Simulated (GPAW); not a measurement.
# Energy-loss spectra of SnTe at finite momentum

What would EELS show for SnTe at finite q? The cell comes from an older database entry, whose edges can differ from later determinations, mostly by under a per cent.

Method: DFT, PBE, plane-wave PAW (GPAW data sets), scalar-relativistic, RPA, finite momentum transfer, in GPAW 26.7.0.

This is a report of a sequence of runs, with most program output left out.

The database entry behind the starting cell differs from later determinations by our own check (about 0.3 % short), so it need not match the best structure at ambient conditions.

## (1) Set-up

Symmetry: Fm-3m, No. 225, cubic system. The conventional cell has a = 6.302 Å, b = 6.302 Å, c = 6.302 Å, α = 90.00°, β = 90.00°, γ = 90.00°. Nearest to Te lie 6 Sn at 3.15 Å. Nearest to Sn lie 6 Te at 3.15 Å. Farther neighbours and most contacts between anions are not listed.

Structure file:

```cif
data_structure
_symmetry_space_group_name_H-M 'Fm-3m'
_symmetry_Int_Tables_number 225
_cell_length_a 6.3017
_cell_length_b 6.3017
_cell_length_c 6.3017
_cell_angle_alpha 90.000
_cell_angle_beta 90.000
_cell_angle_gamma 90.000
_cell_volume 250.25
loop_
_atom_site_label
_atom_site_type_symbol
_atom_site_symmetry_multiplicity
_atom_site_Wyckoff_symbol
_atom_site_fract_x
_atom_site_fract_y
_atom_site_fract_z
_atom_site_occupancy
Te1 Te 4 b 0.50000 0.00000 0.00000 1
Sn1 Sn 4 a 0.00000 0.00000 0.00000 1
```

## (2) Ground state

First the ground state: is it a metal or has it a gap?

This step: DFT, PBE, plane-wave PAW (GPAW data sets), scalar-relativistic, ground state (GPAW 26.7.0).

File gs.py:

```python
from ase import Atoms
from ase.dft.bandgap import bandgap
from gpaw import GPAW, PW, FermiDirac

atoms = Atoms(['Te', 'Sn'],
              cell=[[0.000000000000, 3.150850000000, 3.150850000000],
                    [3.150850000000, 0.000000000000, 3.150850000000],
                    [3.150850000000, 3.150850000000, 0.000000000000]],
              scaled_positions=[[0.500000000000, 0.500000000000, 0.500000000000],
                                [0.000000000000, 0.000000000000, 0.000000000000]],
              pbc=[True, True, True])
atoms.calc = GPAW(mode=PW(500), xc='PBE', kpts={'size': (6, 6, 6), 'gamma': True},
                  occupations=FermiDirac(0.05), maxiter=150, txt='gs.txt')
print('energy (eV)', atoms.get_potential_energy())
print('Fermi level (eV)', atoms.calc.get_fermi_level())
print('valence electrons', atoms.calc.get_number_of_electrons())
print('gap (eV)', bandgap(atoms.calc, output=None)[0])
print('direct gap (eV)', bandgap(atoms.calc, direct=True, output=None)[0])
atoms.calc.write('gs.gpw')
```

Started as:

```console
> OMP_NUM_THREADS=1 python gs.py
```

Run time: 6 s. Hardware: 1 thread of Arm Neoverse V2, shared host; peak memory 0.14 GiB.

Read-outs, printed or worked out from the files:

```
energy       : -7.801 eV
Fermi energy : 6.521 eV
electrons    : 20
```

The gap, 0.11 eV, is so small that the occupations stay smeared.

## (3) Bands for the response

The response needs many more empty bands than the density does.

This step: DFT, PBE, plane-wave PAW (GPAW data sets), scalar-relativistic, bands at fixed density (GPAW 26.7.0).

File nscf.py:

```python
from ase.dft.bandgap import bandgap
from gpaw import GPAW, FermiDirac

calc = GPAW('gs.gpw').fixed_density(kpts={'size': (10, 10, 10), 'gamma': True}, nbands=47, convergence={'bands': 41},
                                    occupations=FermiDirac(0.05), txt='nscf.txt')
print('gap (eV)', bandgap(calc, output=None)[0])
print('direct gap (eV)', bandgap(calc, direct=True, output=None)[0])
print('top band over the Fermi level (eV)', min(calc.get_eigenvalues(kpt=k)[40] for k in range(len(calc.get_ibz_k_points()))) - calc.get_fermi_level())
calc.write('full.gpw', mode='all')
```

Started as:

```console
> OMP_NUM_THREADS=1 python nscf.py
```

Elapsed: 80 s, on 1 thread; peak memory 0.22 GiB.

## (4) Loss at finite momentum

At finite momentum transfer the loss function −Im 1/ε shows plasmons and single-particle transitions.

This step: DFT, PBE, plane-wave PAW (GPAW data sets), scalar-relativistic, RPA, finite momentum transfer (GPAW 26.7.0).

File eels.py:

```python
import numpy as np
from gpaw.response.df import DielectricFunction

df = DielectricFunction('full.gpw', frequencies={'type': 'nonlinear', 'domega0': 0.03, 'omega2': 8},
                        ecut=60,
                        eta=0.1,
                        nbands=41,
                        txt='df.txt')
for i, q_c in enumerate([[0.1000000000, 0.0000000000, 0.0000000000], [0.2000000000, 0.0000000000, 0.0000000000], [0.5000000000, 0.0000000000, 0.0000000000]]):
    df.get_eels_spectrum(xc='RPA', q_c=np.array(q_c), filename=f'eels_{i}.csv')
```

Started as:

```console
> OMP_NUM_THREADS=1 python eels.py
```

It took 54 s on 1 thread; peak memory 0.35 GiB.

This step gave:

* centre of weight of the strongest loss peak in the window: 14.87 eV

The loss function −Im 1/ε(q,E) has structure finer than the step of the table below, so its rows give means over 1 eV, whole bins alone (the curve runs from 0 to 27.5 eV). Peaks (eV: height): q = 0.17 Å⁻¹ 14.9: 3.31; q = 0.35 Å⁻¹ 15.2: 3.07; q = 0.86 Å⁻¹ 9.5: 0.705, 16.1: 1.43, 21.1: 1.63.

The momentum lies along (-0.58, 0.58, 0.58); shown as far as the bands summed reach, 27 eV; sum at mesh points, not converged in k. Table of loss function −Im 1/ε(q,E) by energy loss; means over each step:

```tsv
energy loss (eV)	q = 0.17 Å⁻¹	q = 0.35 Å⁻¹	q = 0.86 Å⁻¹
1	0.00720	0.00444	0.00286
2	0.0193	0.0176	0.0117
3	0.0259	0.0271	0.0289
4	0.0626	0.0384	0.0560
5	0.141	0.0770	0.0871
6	0.259	0.189	0.120
7	0.246	0.332	0.160
8	0.259	0.386	0.282
9	0.347	0.374	0.501
10	0.461	0.448	0.564
11	0.659	0.620	0.464
12	0.953	0.846	0.506
13	1.49	1.21	0.558
14	2.52	1.96	0.724
15	3.05	2.81	0.946
16	2.10	2.24	1.26
17	1.62	1.82	1.30
18	1.37	1.39	1.46
19	0.976	1.06	1.45
20	0.606	0.735	1.49
21	0.454	0.562	1.55
22	0.422	0.529	1.12
23	0.602	0.638	0.904
24	0.519	0.533	0.666
25	0.482	0.473	0.558
26	0.454	0.438	0.483
```

## (5) What came out

```yaml
centre_of_weight_of_the_strongest_loss_peak_in_the_window: 14.9 eV
```

In words: At q = 0.17 Å⁻¹ the loss function has distinct maxima near 14.8 eV, 17.7 eV and 23.1 eV. Heights and fine structure depend on the k-mesh and the broadening typed. Spin-orbit coupling is left out although heavy atoms are present. The window ends at 27 eV, and stronger loss can lie above it. 

[Machine, clock and banner lines and Python warnings are left out of the logs.]

[Logs are printed without paths, hosts, clocks, repeated set-up lines and the standing remarks that a program may print on its own settings, such as how far it seeks lower states.]

[Hosts, paths, dates, database ids (printed as entryN), source tags and the programs' standing remarks are cut or masked in the printed files.]
